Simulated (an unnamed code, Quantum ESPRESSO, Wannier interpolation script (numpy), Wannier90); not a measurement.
# W: Hall conductivities by two programs, part 2 of 2

The same cell of W goes through two programs. Which numbers are robust?

unnamed code, and Quantum ESPRESSO with Wannier90; PBE, plane waves, spinors with spin–orbit coupling; Wannier interpolation.

So far. Step 4 (Berry-phase sums): On the meshes from coarse to fine the spin Hall component z:xy at 100 K reads -813, -817 and -815 (hbar/e) S/cm. The last step changes it by under 1 %, so at the Fermi energy the sum has settled for this model. Step 5 (Self-consistent run, Quantum ESPRESSO): The run, held to time reversal, converged; its Fermi energy lies at 22.66 eV on this program's zero.

### Step 9. Sums over the zone

Level of this step: Wannier interpolation of PBE plane-wave DFT on spinors with spin-orbit coupling, PseudoDojo norm-conserving fully relativistic potentials; rigid bands, intrinsic parts (Wannier interpolation script (numpy)).

The same sums are made on Wannier90's model.

A script takes Wannier90's subspace and gauge as they are, with no iterations of its own, and reads the exact spin matrices. Pairs of states closer than 0.02 eV are damped in the spin and orbital sums (the key broadening serves the optics alone). Meshes are rounded to multiples of the Wannier mesh, and the results are averaged over the point group, which imposes its zeros and equalities. The key l_leaves_out drops the listed p shells from the orbital operator. 

File berry.in:

```
seed = w
model = wannier90
reduce_mesh = true
fermi_energy = 22.66284
temperature = 100
threads = 2
electrons = 6
meshes = 42 42 42  96 96 96  138 138 138
outer_window = 12.73 64.8
frozen_window = 12.73 25.66
l_leaves_out = 2  # p shells of the metals
broadening = 0.1
```

Command:

```bash
$ python berry.py berry.in
```

Output:

```text
Wannier interpolation of Berry-phase quantities

 bands 38, functions 18, k-points 216 (6 6 6), neighbours 12
 states in the outer window: 30 to 36; frozen: 4 to 12
 subspace: Omega_I = 16.6948 A^2 [...]; least singular value of the projections 4.18e-02; [...]; share on the trial orbitals 0.9707
 total spread 28.5361 A^2
   n      centre (A)                     spread (A^2)
   1    0.0000    0.0000    0.0000     2.1018
   2    0.0000    0.0000    0.0000     2.1018
   3    0.0000    0.0000    0.0000     2.2661
   4    0.0000    0.0000    0.0000     2.2661
   5    0.0000    0.0000    0.0000     2.2662
   6    0.0000    0.0000    0.0000     2.2662
[...]
sums are averaged over 96 operations of the point group (48 with time reversal)
 Fermi level of the model for 6 electrons at 100 K: 22.5879 eV (-75 meV from the typed one)
 model ready after 6 s

 anomalous Hall conductivity at the Fermi level (S/cm)
   mesh            T = 0: yz          zx          xy    |  T: yz          zx          xy       seconds   points summed
   42   42   42          0.0         0.0         0.0  |         0.0         0.0         0.0      16.8     74088
   96   96   96          0.0         0.0         0.0  |         0.0         0.0         0.0       7.2     31320
  138  138  138          0.0         0.0         0.0  |         0.0         0.0         0.0      17.8     78624
 mesh 42 42 42: spin Hall z:xy x:yz y:zx    -807.9    -807.9    -807.9; orbital    4568.0    4568.0    4568.0; Nernst   0.000   0.000   0.000
 mesh 96 96 96: spin Hall z:xy x:yz y:zx    -812.0    -812.0    -812.0; orbital    4565.1    4565.1    4565.1; Nernst   0.000   0.000   0.000
 mesh 138 138 138: spin Hall z:xy x:yz y:zx    -809.5    -809.5    -809.5; orbital    4565.7    4565.7    4565.7; Nernst   0.000   0.000   0.000
 largest part removed by the averaging on the shifted mesh 42 42 42 (noise of model and mesh): ahc 0, shc 2, ohc 21

 at the Fermi level, T = 100 K: states below 6.000, density of states 0.365 /eV a cell
[...]
plasma energies xx yy zz (eV):    6.841    6.841    6.841
[...]
spin Hall conductivity ((hbar/e) S/cm); rows current, columns field
   x         0.0        0.0        0.0
             0.0        0.0     -809.5
             0.0      809.5        0.0
   y         0.0        0.0      809.5
             0.0        0.0        0.0
          -809.5        0.0        0.0
   z         0.0     -809.5        0.0
           809.5        0.0        0.0
             0.0        0.0        0.0
 orbital (atom-centred) Hall conductivity ((hbar/e) S/cm); rows current, columns field
   x         0.0        0.0        0.0
             0.0        0.0     4565.7
             0.0    -4565.7        0.0
   y         0.0        0.0    -4565.7
             0.0        0.0        0.0
          4565.7        0.0        0.0
   z         0.0     4565.7        0.0
         -4565.7        0.0        0.0
             0.0        0.0        0.0
[...]
done after 47 s
```

The job ended after 48 s (2 threads of Arm Neoverse V2, shared host; peak memory 0.33 GiB; 93 s of CPU time).

Counting electrons on the dense mesh moves the Fermi energy by -75 meV from the typed one; the mesh and smearing of the self-consistent run and the miss of the model all enter. All sums of the script use the moved value.

The model follows the run's bands within 1.5 eV of the Fermi energy to 16 meV r.m.s. and 61 meV at worst, inside the 50 and 400 meV that were set as limits.

On the meshes from coarse to fine the spin Hall component z:xy at 100 K reads -808, -812 and -810 (hbar/e) S/cm. The last step changes it by under 1 %, so at the Fermi energy the sum has settled for this model.

### Step 10. Side by side

Potentials: PAW in the unnamed code, norm-conserving in Quantum ESPRESSO. Cutoffs 420 and 857.2 eV, self-consistent meshes 9×9×9 and 9×9×9, smearing 0.05 and 0.05 eV.

```csv
quantity,unnamed code,Quantum ESPRESSO
spin Hall conductivity ((hbar/e) S/cm),-815,-810
"miss along the path near the Fermi energy, r.m.s. (eV)",0.01167,0.0158
```

The runs together, line z:xy. Table of spin Hall conductivity, z:xy by shift of the Fermi energy, zero at the neutral filling; values in (hbar/e) S/cm:

```csv
shift of the Fermi energy (eV),unnamed code,Quantum ESPRESSO
-1.50,-574,-568
-1.35,-765,-776
-1.20,-905,-911
-1.05,-1004,-1010
-0.95,-1063,-1069
-0.80,-1098,-1103
-0.65,-1048,-1051
-0.50,-997,-998
-0.35,-944,-943
-0.20,-888,-886
-0.05,-834,-829
0.00,-815,-810
0.05,-798,-793
0.20,-744,-738
0.35,-657,-650
0.50,-570,-565
0.65,-500,-497
0.80,-444,-441
0.95,-402,-401
1.05,-376,-376
1.20,-347,-349
1.35,-321,-325
1.50,-292,-295
```

### Step 11. Size in conductance quanta

The volume an atom is 15.85 Å³, and its cube root, d = 2.51 Å, serves as a length scale. One conductance quantum over that length gives (e²/h)/d = 3.874×10⁻⁵ S / 2.51×10⁻⁸ cm = 1543 S/cm. The computed -810 (ħ/e) × S/cm is -0.52 of that. For a sample with a resistivity of 50 μΩ cm (σ = 2×10⁴ S/cm, a value assumed for the example) the spin Hall angle, θ = (2e/ħ) σ_s/σ, would be 2 × -810/20000 = -8.1 %; authors who leave out the factor 2 quote half of that.

### Step 12. Summary of results

```yaml
spin_hall_conductivity_dft: -815 (hbar/e) S/cm
spin_hall_conductivity_quantum_espresso: -810 (hbar/e) S/cm
```

**Reading.** The spin Hall conductivities, -815 and -810, differ by 0.61 % of the larger. Along the transition series the intrinsic spin Hall conductivity tends to be negative up to about seven s and d electrons an atom and positive beyond, following the sign of L·S. This crystal has 6, and its sign follows the trend. Over the scan the two curves (z:xy) lie furthest apart at a shift of -1.45 eV (-657 against -669), which is 1.1 % of the larger curve's peak. Both models are summed by one script on like meshes, so this tests the states and the Wannier functions, not the sum. The spin operators differ too: projected for the unnamed code, exact for Quantum ESPRESSO. postw90, at 0 K, on coarse meshes and at the typed Fermi energy (+75 meV from the one used above), gives a spin Hall component z:xy of -709 on 24×24×24; sums at 0 K on such meshes scatter, so these are rough checks. The orbital Hall values in the logs, 4463 and 4566, use the same shells but different trial orbitals. Only the intrinsic part is computed; wherever there are carriers, scattering adds side-jump and skew parts of either sign.

[Logs and program files are shortened in this print: banners, set-up blocks, solver, clock and traceback lines can be left out without a mark of their own.]

[Logs are printed without paths, hosts, clocks, repeated set-up lines and the standing remarks that a program may print on its own settings, such as how far it seeks lower states.]

[Hosts, paths, dates, database ids (printed as entryN), source tags and the programs' standing remarks are cut or masked in the printed files.]

[Where a cell is said to come from a database of computed structures, the database is the Materials Project.]

[Lattice constants of own cells that a recipe calls measured were typed without a cited source.]

[This study's Quantum ESPRESSO runs used version 7.5.]
